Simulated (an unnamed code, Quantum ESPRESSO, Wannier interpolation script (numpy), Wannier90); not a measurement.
# Do two codes agree on the Hall response of Tc?, part 2 of 2

The same cell of Tc goes through two programs. Which numbers are robust?

unnamed code, and Quantum ESPRESSO with Wannier90; PBE, plane waves, spinors with spin–orbit coupling; Wannier interpolation.

So far. Step 4 (Sums over the zone): On the meshes from coarse to fine the spin Hall component z:xy at 100 K reads -96, -148 and -187 (hbar/e) S/cm. The last step changes it by about 21 %, so the sum is not converged. Step 5 (Self-consistent run, Quantum ESPRESSO): The run, held to time reversal, converged; its Fermi energy lies at 22.71 eV on this program's zero.

**9. Interpolation on dense meshes**

Level of this step: Wannier interpolation of PBE plane-wave DFT on spinors with spin-orbit coupling, PseudoDojo norm-conserving fully relativistic potentials; rigid bands, intrinsic parts (Wannier interpolation script (numpy)).

The same sums are made on Wannier90's model.

A script takes Wannier90's subspace and gauge as they are, with no iterations of its own, and reads the exact spin matrices. Pairs of states closer than 0.02 eV are damped in the spin and orbital sums (the key broadening serves the optics alone). Meshes are rounded to multiples of the Wannier mesh, and the results are averaged over the point group, which imposes its zeros and equalities. 

Contents of berry.in:

```
seed = w
model = wannier90
reduce_mesh = true
fermi_energy = 22.71373
temperature = 100
threads = 4
electrons = 14
meshes = 36 36 18  72 72 36  108 108 54
outer_window = 15.12 66.72
frozen_window = 15.12 25.71
broadening = 0.2
```

Launch:

```
$ python berry.py berry.in
```

Output:

```text
Wannier interpolation of Berry-phase quantities

 bands 74, functions 36, k-points 108 (6 6 3), neighbours 8
 states in the outer window: 68 to 72; frozen: 16 to 24
 subspace: Omega_I = 30.8171 A^2 [...]; least singular value of the projections 6.92e-02; [...]; share on the trial orbitals 0.9872
 total spread 52.9137 A^2
   n      centre (A)                     spread (A^2)
   1    0.0000    1.5819    1.0995     2.1603
   2    0.0000    1.5819    1.0995     2.1603
   3    0.0000    1.5819    1.0995     2.2311
   4    0.0000    1.5819    1.0995     2.2311
   5    0.0000    1.6601    1.0995     2.2600
   6    0.0000    1.6601    1.0995     2.2600
[...]
sums are averaged over 48 operations of the point group (24 with time reversal)
 Fermi level of the model for 14 electrons at 100 K: 22.6216 eV (-92 meV from the typed one)
 model ready after 9 s

 anomalous Hall conductivity at the Fermi level (S/cm)
   mesh            T = 0: yz          zx          xy    |  T: yz          zx          xy       seconds   points summed
   36   36   18          0.0         0.0         0.0  |         0.0         0.0         0.0      17.2     23328
   72   72   36          0.0         0.0         0.0  |         0.0         0.0         0.0      11.0     14364
  108  108   54          0.0         0.0         0.0  |         0.0         0.0         0.0      35.5     39960
 mesh 36 36 18: spin Hall z:xy x:yz y:zx     -98.3      -6.2     -87.0; orbital    5290.5    6662.9    5164.4; Nernst   0.000   0.000   0.000
 mesh 72 72 36: spin Hall z:xy x:yz y:zx    -134.1      10.6     -85.7; orbital    5314.1    6802.5    5099.9; Nernst   0.000   0.000   0.000
 mesh 108 108 54: spin Hall z:xy x:yz y:zx    -168.1     -44.6     -76.9; orbital    5297.8    6720.5    5093.1; Nernst   0.000   0.000   0.000
 largest part removed by the averaging on the shifted mesh 36 36 18 (noise of model and mesh): ahc 0, shc 16, ohc 170

 at the Fermi level, T = 100 K: states below 14.001, density of states 1.807 /eV a cell
[...]
plasma energies xx yy zz (eV):    7.188    7.188    8.674
[...]
spin Hall conductivity ((hbar/e) S/cm); rows current, columns field
   x         0.0        0.0        0.0
             0.0        0.0      -44.6
             0.0       76.9        0.0
   y         0.0        0.0       44.6
             0.0        0.0        0.0
           -76.9        0.0        0.0
   z         0.0     -168.1        0.0
           168.1        0.0        0.0
             0.0        0.0        0.0
 orbital (atom-centred) Hall conductivity ((hbar/e) S/cm); rows current, columns field
   x         0.0        0.0        0.0
             0.0        0.0     6720.5
             0.0    -5093.1        0.0
   y         0.0        0.0    -6720.5
             0.0        0.0        0.0
          5093.1        0.0        0.0
   z         0.0     5297.8        0.0
         -5297.8        0.0        0.0
             0.0        0.0        0.0
[...]
done after 73 s
```

Run time: 73 s. Hardware: 4 threads of Arm Neoverse V1, shared host; peak memory 0.49 GiB.

Counting electrons on the dense mesh moves the Fermi energy by -92 meV from the typed one; the mesh and smearing of the self-consistent run and the miss of the model all enter. All sums of the script use the moved value.

The model follows the run's bands within 1.5 eV of the Fermi energy to 27 meV r.m.s. and 225 meV at worst, inside the 50 and 400 meV that were set as limits.

On the meshes from coarse to fine the spin Hall component z:xy at 100 K reads -98, -134 and -168 (hbar/e) S/cm. The last step changes it by about 20 %, so the sum is not converged.

**10. The two chains compared**

Potentials: PAW in the unnamed code, norm-conserving in Quantum ESPRESSO. Cutoffs 500 and 966 eV, self-consistent meshes 9×9×5 and 9×9×5, smearing 0.05 and 0.05 eV.

```
                                              quantity  unnamed  Quantum ESPRESSO
                spin Hall conductivity ((hbar/e) S/cm)     -187              -168
miss along the path near the Fermi energy, r.m.s. (eV)  0.01315            0.0271
```

The runs together, line y:zx. Table of spin Hall conductivity, y:zx by shift of the Fermi energy, zero at the neutral filling; values in (hbar/e) S/cm:

```
shift of the Fermi energy (eV)  unnamed  Quantum ESPRESSO
                         -1.50   -1014             -1030
                         -1.40   -1161             -1168
                         -1.35   -1138             -1147
                         -1.25    -995             -1009
                         -1.20    -915              -871
                         -1.10    -829              -779
                         -1.00    -393              -412
                         -0.95    -291              -251
                         -0.85    -447              -417
                         -0.75    -561              -542
                         -0.70    -513              -478
                         -0.60    -345              -234
                         -0.55    -201              -114
                         -0.45    -354              -333
                         -0.35    -377              -350
                         -0.30    -382              -380
                         -0.20    -365              -334
                         -0.10    -217              -145
                         -0.05   -30.8              30.8
                          0.00   -95.9             -76.9
                          0.05   -68.9              -100
                          0.10   -90.3             -90.6
                          0.20   -17.9              -9.8
                          0.30    55.5              51.5
                          0.35     172               111
                          0.45     267               235
                          0.55     221               256
                          0.60     155               203
                          0.70     120               135
                          0.75    57.3                34
                          0.85    49.7              18.8
                          0.95    28.3                19
                          1.00    14.5              18.6
                          1.10    19.2              17.5
                          1.20    14.9              24.1
                          1.25    26.2              34.3
                          1.35    42.3              54.8
                          1.40     1.5                49
                          1.50      -1              49.4
```

**11. Summary of results**

```
spin Hall conductivity, unnamed          : -187 (hbar/e) S/cm
spin Hall conductivity, Quantum ESPRESSO : -168 (hbar/e) S/cm
```

**Reading.** The spin Hall conductivities, -187 and -168, differ by 10 % of the larger, which lies inside the last mesh step of the sums (38), so no difference between the programs is shown. In doubt for the unnamed code: the spin Hall value (not converged in the mesh). In doubt for Quantum ESPRESSO: the spin Hall value (not converged in the mesh). Over the scan the two curves (y:zx) lie furthest apart at a shift of -1.15 eV (-825 against -693), which is 11 % of the larger curve's peak; it is a single point of the scan and may be an artefact of the mesh. Both models are summed by one script on like meshes, so this tests the states and the Wannier functions, not the sum. The spin operators differ too: projected for the unnamed code, exact for Quantum ESPRESSO. The orbital Hall values in the logs, 4074 and 5298, rest on different operators (the key l_leaves_out is set in one alone) and can't be compared. Only the intrinsic part is computed; wherever there are carriers, scattering adds side-jump and skew parts of either sign.

[Logs and program files are shortened in this print: banners, set-up blocks, solver, clock and traceback lines can be left out without a mark of their own.]

[Logs are printed without paths, hosts, clocks, repeated set-up lines and the standing remarks that a program may print on its own settings, such as how far it seeks lower states.]

[Hosts, paths, dates, database ids (printed as entryN), source tags and the programs' standing remarks are cut or masked in the printed files.]

[Where a cell is said to come from a database of computed structures, the database is the Materials Project.]

[Lattice constants of own cells that a recipe calls measured were typed without a cited source.]

[This study's Quantum ESPRESSO runs used version 7.5.]
